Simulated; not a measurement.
## Angle-resolved view of bilayer T-SnS2

How far below the vacuum do the levels of bilayer T-SnS2 lie, and where along the normal do they sit?

Method: DFT, PBEsol, plane-wave PAW, default files, scalar-relativistic, in the first sound run; inputs show where later runs differ.

### 1. Starting point

The cell holds 6 atoms: 4 S and 2 Sn. Cell: a = 3.676 Å, b = 3.676 Å, c = 24.092 Å, α = 90.0°, β = 90.0°, γ = 120.0°. It derives from SnS2. How the cell was made: sheets cut from a layered crystal; 2 sheets. Regions: L1, 1 atom (1 S); L2, 1 atom (1 Sn); L3, 1 atom (1 S); rest, 3 atoms (2 S and 1 Sn). Vacuum lies along c.

### 2. Relaxing the atoms

The cut or typed positions aren't at rest, and spectra shift with geometry, so the relaxation comes first. A dispersion term is on, which sets the spacing of the sheets.

input.yaml reads:

```yaml
crystal:
  lattice:
    - [3.67584688, 0.0, 0.0]
    - [-1.83792344, 3.183376779, 0.0]
    - [0.0, 0.0, 24.0915385915]
  atoms:
    - { symbol: S, position: [0.333333333, 0.666666667, 0.68868738] }
    - { symbol: Sn, position: [0.666666667, 0.333333333, 0.628049572] }
    - { symbol: S, position: [0.0, 0.0, 0.567397315] }
    - { symbol: S, position: [0.666666667, 0.333333333, 0.432602685] }
    - { symbol: Sn, position: [0.333333333, 0.666666667, 0.371964877] }
    - { symbol: S, position: [0.0, 0.0, 0.31131262] }
kpoints:
  mp_grid: { grid: [6, 6, 1] }
scf:
  occupations: { method: fermi_dirac, width: 0.02 }
  n_extra_bands: 8
hamiltonian:
  xc: pbesol
  pseudopotentials: { kind: paw }
  dispersion: d3bj
output:
  forces: true
  write_potential: true
  volumetric_format: []
relax:
  f_tol: 0.03
  max_steps: 45
  cell: { fix: [c, alpha, beta] }
```

On the command line:

```bash
dft run input.yaml --threads 2 --pin off --max-ram 4096MiB --backend cpu --events-out ev --progress --plain --runs-dir out
```

Numbers of over 12 decimals in the logs are rounded to 6 here.

What it wrote:

```text
scf.n_extra_bands = 8 over 26 filled bands (N_el = 52.0): the run solves 34 bands
Engine: dft, x86_64-unknown-linux-gnu
Pseudopotentials: kind: paw
Pseudopotential: S, paw, valence charge 6, recommended cutoff 420 eV (normal), S.paw
Pseudopotential: Sn, paw, valence charge 14, recommended cutoff 420 eV (normal), Sn.paw
Functional definition: PBEsol
  exchange = pbesol_x
  correlation = pbesol_c
Crystal: 6 atoms, lattice volume = 281.910 Å³
Basis set: ecut = 420 eV, 5517 PW (Γ), exchange–correlation on 50×50×324 points (8 copies of the dense FFT grid, shifted against one another)
Bands: 34, of which v1, the nominal top of the filled ones, is band 26 counted from 1 (25 counted from 0)
Symmetry: 6 space group operations
Space group: P3m1 (ITA 156), of the structure as read, at distance tolerance 6.6e-5 Å
k-points: 7 of 36 (time reversal used)
Non-local potential: S, projectors of the file, l = 0: 2, l = 1: 2, l = 2: 2
Non-local potential: Sn, projectors of the file, l = 0: 2, l = 1: 2, l = 2: 2, l = 3: 2
PAW form: soft (Blöchl's): semilocal exchange-correlation on the pseudo side does not see the compensation charge
PAW frozen core: S, regenerated for the run's functional, and the local potential with it (the file was generated under x = pbe(κ = 0.804, μ = 0.219515), c = pbe(β = 0.066725))
PAW frozen core: Sn, regenerated for the run's functional, and the local potential with it (the file was generated under x = pbe(κ = 0.804, μ = 0.219515), c = pbe(β = 0.066725))
PAW one-centre angular grid: S, 110 points (default); XC on 64 Gauss nodes
PAW one-centre angular grid: Sn, 590 points (default); XC on 64 Gauss nodes
Initial density: superposition of atomic densities (neutral atoms: chi_scale 0, normalization atom), corrected by the library's trained network
Initial wavefunctions: pseudopotential atomic-orbital guess
Functional: x = pbesol(κ = 0.804, μ = 0.123457), c = pbesol(β = 0.046)
SCF iter   1: F=—  HF=-15442.954153 eV  |F-HF|=—  |Δ(HF+E_count)|=         —  Δρ=3.39e-3  dr2=5.11e-2  ethr=1.77e-3  ⟨swp⟩=11.3  Hψ=1512  notcnv=0
preconditioner: auto → Resta (q_TF=auto, 2.058 Å⁻¹)  ε∞=2.0  [insulator: Δε(μ)=1.423 eV  Ē_g=15.910 eV  σ=0.020 eV  W_gap=1.00  n_scr=44 (ndim 8)  ℏωp=15.9 eV  f_vac=0.493  D(μ)=0.00/eV (n_scr^D=0)  ε∞_Penn≈2.0  vacuum switching on, ρ_ref=1.8e-2 e/Å³]
SCF iter   2: F=—  HF=-15442.937688 eV  |F-HF|=—  |Δ(HF+E_count)|=   1.65e-2  Δρ=1.11e-3  dr2=7.01e-3  ethr=9.83e-5  ⟨swp⟩=3.0  Hψ=406  notcnv=0  defer=24
SCF iter   3: F=—  HF=-15442.937722 eV  |F-HF|=—  |Δ(HF+E_count)|=   3.42e-5  Δρ=7.25e-4  dr2=8.58e-3  ethr=1.35e-5  ⟨swp⟩=3.7  Hψ=443  notcnv=0  defer=24
SCF iter   4: F=—  HF=-15442.936961 eV  |F-HF|=—  |Δ(HF+E_count)|=   7.62e-4  Δρ=3.01e-4  dr2=5.13e-4  ethr=1.35e-5  ⟨swp⟩=2.3  Hψ=291  notcnv=0  defer=24
SCF iter   5: F=—  HF=-15442.937096 eV  |F-HF|=—  |Δ(HF+E_count)|=   1.35e-4  Δρ=1.33e-4  dr2=3.37e-5  ethr=9.87e-7  ⟨swp⟩=1.9  Hψ=259  notcnv=0  defer=24
SCF iter   6: F=—  HF=-15442.937238 eV  |F-HF|=—  |Δ(HF+E_count)|=   1.43e-4  Δρ=1.90e-5  dr2=3.51e-6  ethr=6.48e-8  ⟨swp⟩=2.0  Hψ=324  notcnv=0  defer=24
SCF iter   7: F=—  HF=-15442.937238 eV  |F-HF|=—  |Δ(HF+E_count)|=   2.11e-7  Δρ=9.83e-6  dr2=6.65e-7  ethr=6.76e-9  ⟨swp⟩=2.0  Hψ=260  notcnv=0  defer=24
SCF iter   8: F=-15442.937238 eV  HF=-15442.937238 eV  |F-HF|=1.04e-7  |Δ(HF+E_count)|=   2.23e-7  Δρ=3.70e-6  dr2=2.71e-8  ethr=1.92e-10  ⟨swp⟩=8.9  Hψ=1767  notcnv=0
SCF 1 converged in 8 iterations: F = -15442.937238 eV  dr2 = 2.71e-8
  greatest PAW one-centre occupation: 0.994 electrons in one spin orbital (limit 2), on the Sn atom at site 1 (counted from 0), in its partial waves of l = 2
relax step   1: F+E_penalty+E_count = -15442.93723823 eV  Δ(F+E_penalty+E_count) = +0.000e0 eV  max|allowed force component| = 7.334e-2 eV/Å  Δτ_max = 0.0000 Å  P = -0.995 GPa  Ω = 281.910 Å³  fix = [c, alpha, beta]  reactions: c -0.473 GPa  (8 SCF iters, dr2 threshold 1.00e-7 eV, accepted)
Crystal: 6 atoms, lattice volume = 267.173 Å³
Basis set: ecut = 420 eV, 5103 PW (Γ), exchange–correlation on 50×50×324 points (8 copies of the dense FFT grid, shifted against one another)
Initial density: handed on by an earlier stage of this run
Initial wavefunctions: those handed on with the density
iter 1 solved again at ethr=2.29e-4 eV; its pass at ethr=3.10e-3 eV (dr2=1.19e-1 eV) is discarded
SCF iter   1: F=—  HF=-15443.017576 eV  |F-HF|=—  |Δ(HF+E_count)|=         —  Δρ=8.23e-3  dr2=1.20e-1  ethr=2.29e-4  ⟨swp⟩=2.3  Hψ=1616  notcnv=0
preconditioner: auto → Resta (q_TF=auto, 2.077 Å⁻¹)  ε∞=2.0  [insulator: Δε(μ)=1.289 eV  Ē_g=16.003 eV  σ=0.020 eV  W_gap=1.00  n_scr=32 (ndim 8)  ℏωp=16.4 eV  f_vac=0.496  D(μ)=0.00/eV (n_scr^D=0)  ε∞_Penn≈2.0  vacuum switching on, ρ_ref=1.9e-2 e/Å³]
SCF iter   2: F=—  HF=-15442.993373 eV  |F-HF|=—  |Δ(HF+E_count)|=   2.42e-2  Δρ=3.86e-3  dr2=5.64e-2  ethr=2.29e-4  ⟨swp⟩=3.3  Hψ=377  notcnv=0
SCF iter   3: F=—  HF=-15442.994916 eV  |F-HF|=—  |Δ(HF+E_count)|=   1.54e-3  Δρ=2.98e-3  dr2=1.03e-1  ethr=1.09e-4  ⟨swp⟩=3.0  Hψ=392  notcnv=0
SCF iter   4: F=—  HF=-15442.983250 eV  |F-HF|=—  |Δ(HF+E_count)|=   1.17e-2  Δρ=3.70e-4  dr2=2.64e-4  ethr=1.09e-4  ⟨swp⟩=3.0  Hψ=359  notcnv=0  defer=3
SCF iter   5: F=—  HF=-15442.983582 eV  |F-HF|=—  |Δ(HF+E_count)|=   3.32e-4  Δρ=1.51e-4  dr2=7.24e-5  ethr=5.07e-7  ⟨swp⟩=2.1  Hψ=436  notcnv=0  defer=3
SCF iter   6: F=—  HF=-15442.983572 eV  |F-HF|=—  |Δ(HF+E_count)|=   1.03e-5  Δρ=4.55e-5  dr2=1.46e-5  ethr=1.39e-7  ⟨swp⟩=2.6  Hψ=358  notcnv=0  defer=3
SCF iter   7: F=—  HF=-15442.983573 eV  |F-HF|=—  |Δ(HF+E_count)|=   1.17e-6  Δρ=3.07e-5  dr2=1.44e-5  ethr=2.80e-8  ⟨swp⟩=2.1  Hψ=304  notcnv=0  defer=3
SCF iter   8: F=—  HF=-15442.983571 eV  |F-HF|=—  |Δ(HF+E_count)|=   1.50e-6  Δρ=1.36e-5  dr2=2.59e-6  ethr=2.77e-8  ⟨swp⟩=1.3  Hψ=236  notcnv=0  defer=3
SCF iter   9: F=-15442.983571 eV  HF=-15442.983571 eV  |F-HF|=1.09e-7  |Δ(HF+E_count)|=   2.54e-7  Δρ=3.49e-6  dr2=1.40e-7  ethr=1.15e-9  ⟨swp⟩=11.1  Hψ=1742  notcnv=0
SCF 2 converged in 9 iterations: F = -15442.983571 eV  dr2 = 1.40e-7
relax step   2: F+E_penalty+E_count = -15442.98357102 eV  Δ(F+E_penalty+E_count) = -4.633e-2 eV  max|allowed force component| = 3.341e-1 eV/Å  Δτ_max = 0.1936 Å  P = -0.173 GPa  Ω = 267.173 Å³  energy of the carried Pulay correction = +1.952e-3 eV  fix = [c, alpha, beta]  reactions: c -1.410 GPa  (9 SCF iters, dr2 threshold 6.00e-7 eV, accepted)
Crystal: 6 atoms, lattice volume = 272.658 Å³
Basis set: ecut = 420 eV, 5253 PW (Γ), exchange–correlation on 50×50×324 points (8 copies of the dense FFT grid, shifted against one another)
iter 1 solved again at ethr=2.79e-4 eV; its pass at ethr=3.10e-3 eV (dr2=1.45e-1 eV) is discarded
SCF iter   1: F=—  HF=-15443.068947 eV  |F-HF|=—  |Δ(HF+E_count)|=         —  Δρ=8.93e-3  dr2=1.47e-1  ethr=2.79e-4  ⟨swp⟩=2.4  Hψ=1598  notcnv=0
preconditioner: auto → Resta (q_TF=auto, 2.070 Å⁻¹)  ε∞=2.0  [insulator: Δε(μ)=1.357 eV  Ē_g=16.058 eV  σ=0.020 eV  W_gap=1.00  n_scr=32 (ndim 8)  ℏωp=16.2 eV  f_vac=0.514  D(μ)=0.00/eV (n_scr^D=0)  ε∞_Penn≈2.0  vacuum switching on, ρ_ref=1.9e-2 e/Å³]
SCF iter   2: F=—  HF=-15443.043772 eV  |F-HF|=—  |Δ(HF+E_count)|=   2.52e-2  Δρ=4.16e-3  dr2=7.83e-2  ethr=2.79e-4  ⟨swp⟩=3.1  Hψ=380  notcnv=0
SCF iter   3: F=—  HF=-15443.044551 eV  |F-HF|=—  |Δ(HF+E_count)|=   7.79e-4  Δρ=3.39e-3  dr2=1.16e-1  ethr=1.51e-4  ⟨swp⟩=3.3  Hψ=387  notcnv=0
SCF iter   4: F=—  HF=-15443.030706 eV  |F-HF|=—  |Δ(HF+E_count)|=   1.38e-2  Δρ=3.95e-4  dr2=2.94e-4  ethr=1.51e-4  ⟨swp⟩=3.0  Hψ=354  notcnv=0  defer=4
SCF iter   5: F=—  HF=-15443.031366 eV  |F-HF|=—  |Δ(HF+E_count)|=   6.60e-4  Δρ=1.97e-4  dr2=2.09e-4  ethr=5.65e-7  ⟨swp⟩=2.7  Hψ=466  notcnv=0  defer=4
SCF iter   6: F=—  HF=-15443.031347 eV  |F-HF|=—  |Δ(HF+E_count)|=   1.92e-5  Δρ=8.57e-5  dr2=9.90e-5  ethr=4.01e-7  ⟨swp⟩=2.0  Hψ=276  notcnv=0  defer=4
SCF iter   7: F=—  HF=-15443.031338 eV  |F-HF|=—  |Δ(HF+E_count)|=   9.29e-6  Δρ=5.43e-5  dr2=1.80e-5  ethr=1.90e-7  ⟨swp⟩=1.9  Hψ=268  notcnv=0  defer=4
SCF iter   8: F=-15443.031335 eV  HF=-15443.031335 eV  |F-HF|=4.88e-8  |Δ(HF+E_count)|=   3.30e-6  Δρ=7.51e-6  dr2=1.02e-7  ethr=1.15e-9  ⟨swp⟩=10.6  Hψ=1977  notcnv=0
SCF 3 converged in 8 iterations: F = -15443.031335 eV  dr2 = 1.02e-7
relax step   3: F+E_penalty+E_count = -15443.03133459 eV  Δ(F+E_penalty+E_count) = -4.776e-2 eV  max|allowed force component| = 2.988e-2 eV/Å  Δτ_max = 0.1932 Å  P = +0.164 GPa  Ω = 272.658 Å³  energy of the carried Pulay correction = +1.213e-3 eV  fix = [c, alpha, beta]  reactions: c +0.078 GPa  (8 SCF iters, dr2 threshold 6.00e-7 eV, accepted)
[...]
relax step   4: F+E_penalty+E_count = -15443.03177941 eV  Δ(F+E_penalty+E_count) = -4.448e-4 eV  max|allowed force component| = 1.370e-2 eV/Å  Δτ_max = 0.0099 Å  P = -0.011 GPa  Ω = 273.920 Å³  energy of the carried Pulay correction = +1.046e-3 eV  fix = [c, alpha, beta]  reactions: c -0.012 GPa  (6 SCF iters, dr2 threshold 1.06e-7 eV, accepted)
Initial wavefunctions: pseudopotential atomic-orbital guess (no wavefunctions were taken with the density)
iter 1 solved again at ethr=1.35e-6 eV; its pass at ethr=3.10e-3 eV (dr2=7.03e-4 eV) is discarded
SCF iter   1: F=—  HF=-15443.030532 eV  |F-HF|=—  |Δ(HF+E_count)|=         —  Δρ=2.07e-5  dr2=1.85e-7  ethr=1.35e-6  ⟨swp⟩=4.1  Hψ=2063  notcnv=0
eigensolver tolerance schedule: the retry pair's looser diagonalisation over-reported the residual by 3795.68 of it (diagonalisation noise at an unbounded share of the residual, at the tolerance the schedule requests for it); recorded, not acted on — ethr = c·dr2/N_el stays at c = 1.0e-1
preconditioner: auto → Resta (q_TF=auto, 2.068 Å⁻¹)  ε∞=2.0  [insulator: Δε(μ)=1.362 eV  Ē_g=16.025 eV  σ=0.020 eV  W_gap=1.00  n_scr=32 (ndim 8)  ℏωp=16.2 eV  f_vac=0.512  D(μ)=0.00/eV (n_scr^D=0)  ε∞_Penn≈2.0  vacuum switching on, ρ_ref=1.9e-2 e/Å³]
SCF iter   2: F=—  HF=-15443.030700 eV  |F-HF|=—  |Δ(HF+E_count)|=   1.68e-4  Δρ=1.06e-5  dr2=5.47e-8  ethr=3.56e-10  ⟨swp⟩=3.6  Hψ=581  notcnv=0
SCF iter   3: F=—  HF=-15443.030700 eV  |F-HF|=—  |Δ(HF+E_count)|=   1.07e-7  Δρ=2.93e-6  dr2=1.28e-7  ethr=1.05e-10  ⟨swp⟩=2.0  Hψ=420  notcnv=0
SCF iter   4: F=—  HF=-15443.030700 eV  |F-HF|=—  |Δ(HF+E_count)|=   1.73e-8  Δρ=1.32e-6  dr2=6.18e-9  ethr=1.05e-10  ⟨swp⟩=2.0  Hψ=284  notcnv=0
SCF iter   5: F=—  HF=-15443.030700 eV  |F-HF|=—  |Δ(HF+E_count)|=   1.17e-9  Δρ=4.51e-7  dr2=6.47e-10  ethr=1.19e-11  ⟨swp⟩=3.0  Hψ=435  notcnv=0
SCF iter   6: F=—  HF=-15443.030700 eV  |F-HF|=—  |Δ(HF+E_count)|=  2.33e-10  Δρ=2.41e-7  dr2=1.09e-9  ethr=1.25e-12  ⟨swp⟩=2.3  Hψ=374  notcnv=0
SCF iter   7: F=-15443.030700 eV  HF=-15443.030700 eV  |F-HF|=2.18e-11  |Δ(HF+E_count)|=  1.29e-10  Δρ=6.22e-8  dr2=1.13e-11  ethr=1.00e-12  ⟨swp⟩=6.6  Hψ=1337  notcnv=0
SCF 5 converged in 7 iterations: F = -15443.030700 eV  dr2 = 1.13e-11
relax step   5: F+E_penalty+E_count = -15443.03070015 eV  Δ(F+E_penalty+E_count) = +1.079e-3 eV  max|allowed force component| = 1.407e-2 eV/Å  Δτ_max = 0.0000 Å  P = -0.011 GPa  Ω = 273.920 Å³  fix = [c, alpha, beta]  reactions: c -0.010 GPa  stress off target by 1.15e-2 GPa on what of the cell is left free  SCF on the basis re-selected at this cell (its energy is not comparable with the rows above)  (7 SCF iters)
basis re-selected at this cell: Δ(F+E_penalty+E_count) = +1.079e-3 eV, ΔP = +0.000 GPa vs the last step (what re-selecting the basis moved, of the pressure what is left beyond the Pulay correction that the steps carried, after the strain that the cell walked since its last selection, with what the two solves' SCF thresholds leave and, on support functions, any second-order correction that the steps lacked; it is no m [...]
WARN: The input density's exchange-correlation potential varies sharply where the density is thin. Do not read a vacuum level from v_tot or v_xc, or from such a field of the output density. On a cell that repeats whose density bears no net charge and no dipole along the vacuum's axis use v_es (v_loc + v_h of the components); under efield.dipole_correction with no amplitude use v_es + v_field, which holds any external [...]
SCF converged after 7 iterations
Free energy (F): -15443.030700 eV
Harris-Foulkes:  -15443.030700 eV  (|F-HF|=2.18e-11)
Internal energy: -15443.030700 eV  (E = F + TS)
E sigma→0 (E₀):  -15443.030700 eV
Fermi energy:    0.498766 eV
--- Per-component energies (eV) ---
  E_band       = -583.140792
  E_kinetic    = 803.000820
  E_local      = -30396.469062  (includes V_loc(G=0)·N_el)
  E_nonlocal   = 58.413416
  E_hartree    = 15120.125979
  E_xc         = -1139.556038
  E_vxc        = -539.849993  (∫ρ·V_xc dr)
  E_paw        = -10479.285765  (= ΣΔE_a)
  E_vpaw       = -748.487719  (= ΣTr[D̂ρ^β])
  E_aug_tail   = 0.000005  (compensation charges beyond the density's cutoff)
  E_ewald      = 10591.364262
  E_disp       = -1.441795  (pairwise vdW)
  E_core_change = 0.817477  (= ΣΔE_core)
  E_smearing   = -0.000000  (= −TS)
  E_closure    = -0.000000  (closes the sum)
  Σ components = -15443.030700   (vs F -15443.030700, Δ=0.00e0)
--- Forces (eV/Å), atoms counted from 1 ---
  atom   1  S      0.00000000     0.00000000     0.00541759
  atom   2  Sn     0.00000000     0.00000000    -0.00294273
  atom   3  S      0.00000000    -0.00000000    -0.01374247
  atom   4  S      0.00000000    -0.00000000     0.01407198
  atom   5  Sn     0.00000000    -0.00000000     0.00429776
  atom   6  S      0.00000000     0.00000000    -0.00710196
  max |Σ_I F_I| component: 1.61e-7 eV/Å
--- Stress (GPa, compression-positive) ---
       -0.011462       0.000000       0.000000
        0.000000      -0.011462       0.000000
        0.000000       0.000000      -0.010022
  P = ⅓ Tr σ = -0.0110 GPa (-0.110 kbar)
--- Band table (eV; the first three rows and the last of 7) ---
  k-point 0: bands = [... 22 lower, -0.4168, -0.4168, -0.3029, -0.3029, 2.0640, 2.8321, 3.4503, 3.5718, ... 4 higher]
  k-point 1: bands = [... 22 lower, -1.2434, -0.3800, -0.3585, -0.1930, 2.7081, 2.8381, 4.3693, 4.5396, ... 4 higher]
  k-point 2: bands = [... 22 lower, -1.1032, -0.5983, -0.5216, -0.3297, 1.6678, 1.9534, 4.5150, 4.7115, ... 4 higher]
  k-point 6: bands = [... 22 lower, -1.4057, -1.0653, -1.0463, -0.6281, 2.3770, 2.4739, 5.4062, 5.6944, ... 4 higher]
--- Relaxed structure (4 steps of the walk, 4 accepted, 1 SCFs on fresh bases) ---
  F+E_penalty+E_count = -15443.03070015 eV   max|allowed force component| = 1.407e-2 eV/Å   (the final SCF, on the basis selected at the relaxed cell)
  cell:  # Å, volume = 273.9197 Å³
    - [3.623382, 0, 0]
    - [-1.811691, 3.137941, 0]
    - [0, 0, 24.0915385915]
  atoms:
    - { symbol: S, position: [0.333333, 0.666667, 0.677964] }
    - { symbol: Sn, position: [0.666667, 0.333333, 0.616726] }
    - { symbol: S, position: [-2.9093215120508063e-18, 0, 0.555402] }
    - { symbol: S, position: [0.666667, 0.333333, 0.444594] }
    - { symbol: Sn, position: [0.333333, 0.666667, 0.383327] }
    - { symbol: S, position: [2.592298475225104e-18, 0, 0.322000] }
```

The job ended after 22 s (2 threads of Intel Xeon Platinum 8175M at 2.50GHz (Skylake/Cascade Lake), shared host; peak memory 0.53 GiB; 43 s of CPU time).

Step by step:

```
step  energy less that of the first step (eV)  largest force component (eV/Å)  pressure (GPa)  volume (Å³)
   1                                   0.0000                          0.0733           -1.00       281.91
   2                                  -0.0463                          0.3341           -0.17       267.17
   3                                  -0.0941                          0.0299            0.16       272.66
   4                                  -0.0945                          0.0137           -0.01       273.92
  5*                                  -0.0935                          0.0141           -0.01       273.92
```

Relaxation steps marked * repeat the geometry before them on a plane-wave basis chosen anew for their cell, so energy and pressure can jump there.

The run keeps the 6 symmetry operations that it works with, so distortions that break them were not tested.

```
cell as run  before  after  change
      a (Å)   3.676  3.623  -1.4 %
      b (Å)   3.676  3.623  -1.4 %
```

The atoms that moved most (Å, along periodic axes as changes of fractional coordinates times the final cell, across vacuum about the mean position):

```
atom     dx     dy      dz  length
  S3  0.000  0.000  -0.289   0.289
  S4  0.000  0.000   0.289   0.289
 Sn5  0.000  0.000   0.274   0.274
 Sn2  0.000  0.000  -0.273   0.273
  S1  0.000  0.000  -0.258   0.258
  S6  0.000  0.000   0.257   0.257
```

Final coordinates:

```cif
data_structure
_symmetry_space_group_name_H-M 'P 1'
_symmetry_Int_Tables_number 1
_cell_length_a 3.6234
_cell_length_b 3.6234
_cell_length_c 24.0915
_cell_angle_alpha 90.000
_cell_angle_beta 90.000
_cell_angle_gamma 120.000
_cell_volume 273.92
loop_
_atom_site_label
_atom_site_type_symbol
_atom_site_fract_x
_atom_site_fract_y
_atom_site_fract_z
_atom_site_occupancy
S1 S 0.33333 0.66667 0.67796 1
Sn2 Sn 0.66667 0.33333 0.61673 1
S3 S 0.00000 0.00000 0.55540 1
S4 S 0.66667 0.33333 0.44459 1
Sn5 Sn 0.33333 0.66667 0.38333 1
S6 S 0.00000 0.00000 0.32200 1
```

Numbers from this step:

```
free energy                                                         : -15443.0307 eV
Fermi energy                                                        : 0.4988 eV
symmetry operations                                                 : 6
pressure                                                            : -0.01098 GPa
gap on the k-mesh                                                   : 1.362 eV
ionisation potential, upper face                                    : 6.651 eV
upper vacuum level less the lowest empty level (Kohn–Sham affinity) : 5.290 eV
ionisation potential, lower face                                    : 6.651 eV
```

The relaxation ends with a largest force component of 0.014 eV/Å.

(Part 1 of 5 ends here.)

[Logs are printed without paths, hosts, clocks, repeated set-up lines and the standing remarks that a program may print on its own settings, such as how far it seeks lower states.]

[Hosts, paths, dates, database ids (printed as entryN), source tags and the programs' standing remarks are cut or masked in the printed files.]

[Maps of the electrostatic potential energy from the program leave out the sawtooth potential of an applied field or a dipole correction, so their vacuum need not be flat; work functions include it.]
